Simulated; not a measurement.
# HfNCl: band edges from 1 to 2 sheets (PBEsol)

How do the band edges of HfNCl move as sheets are stacked?

All values are computed: unnamed code, PBEsol, plane waves, scalar-relativistic unless marked; slabs or sheets with vacuum, the vacuum level from the planar mean of the electrostatic potential.

| sheets | ionisation potential (eV) | affinity (eV) | gap (eV) | gap on the path |
| --- | --- | --- | --- | --- |
| 1 | 6.68 | 4.34 | 2.34 | indirect, from a point between K and Γ to K |
| 2 | 6.56 | 4.36 | 2.20 | indirect, from Γ to K |

From 1 to 2 sheets the gap goes from 2.34 to 2.20 eV: the valence top moves up by 0.12 eV and the conduction bottom down by 0.02 eV. Most of the change is in the valence band. Levels whose orbitals reach out of the sheet split into bonding and antibonding partners across the gap between sheets, and the partner nearer the gap forms the new edge.

Kohn–Sham gaps are too small, and the added screening by further sheets, which shifts true quasiparticle edges, is missing.

Measured cost of this study's runs, whether or not they are used above (HfNCl, cutoff 420 eV), all on 4 threads of Arm Neoverse V1, shared host:

| run | level | atoms | k-mesh | wall time |
| --- | --- | --- | --- | --- |
| relaxation of atoms | PBEsol+D3(BJ) | 6 | 6×6×1 | 5.8 s |
| SCF, states at listed k-points, fields at the nuclei and DOS | PBEsol | 6 | 12×12×1 | 13 s |
| relaxation of atoms | PBEsol+D3(BJ) | 12 | 6×6×1 | 18 s |
| SCF, states at listed k-points, fields at the nuclei and DOS | PBEsol | 12 | 12×12×1 | 36 s |
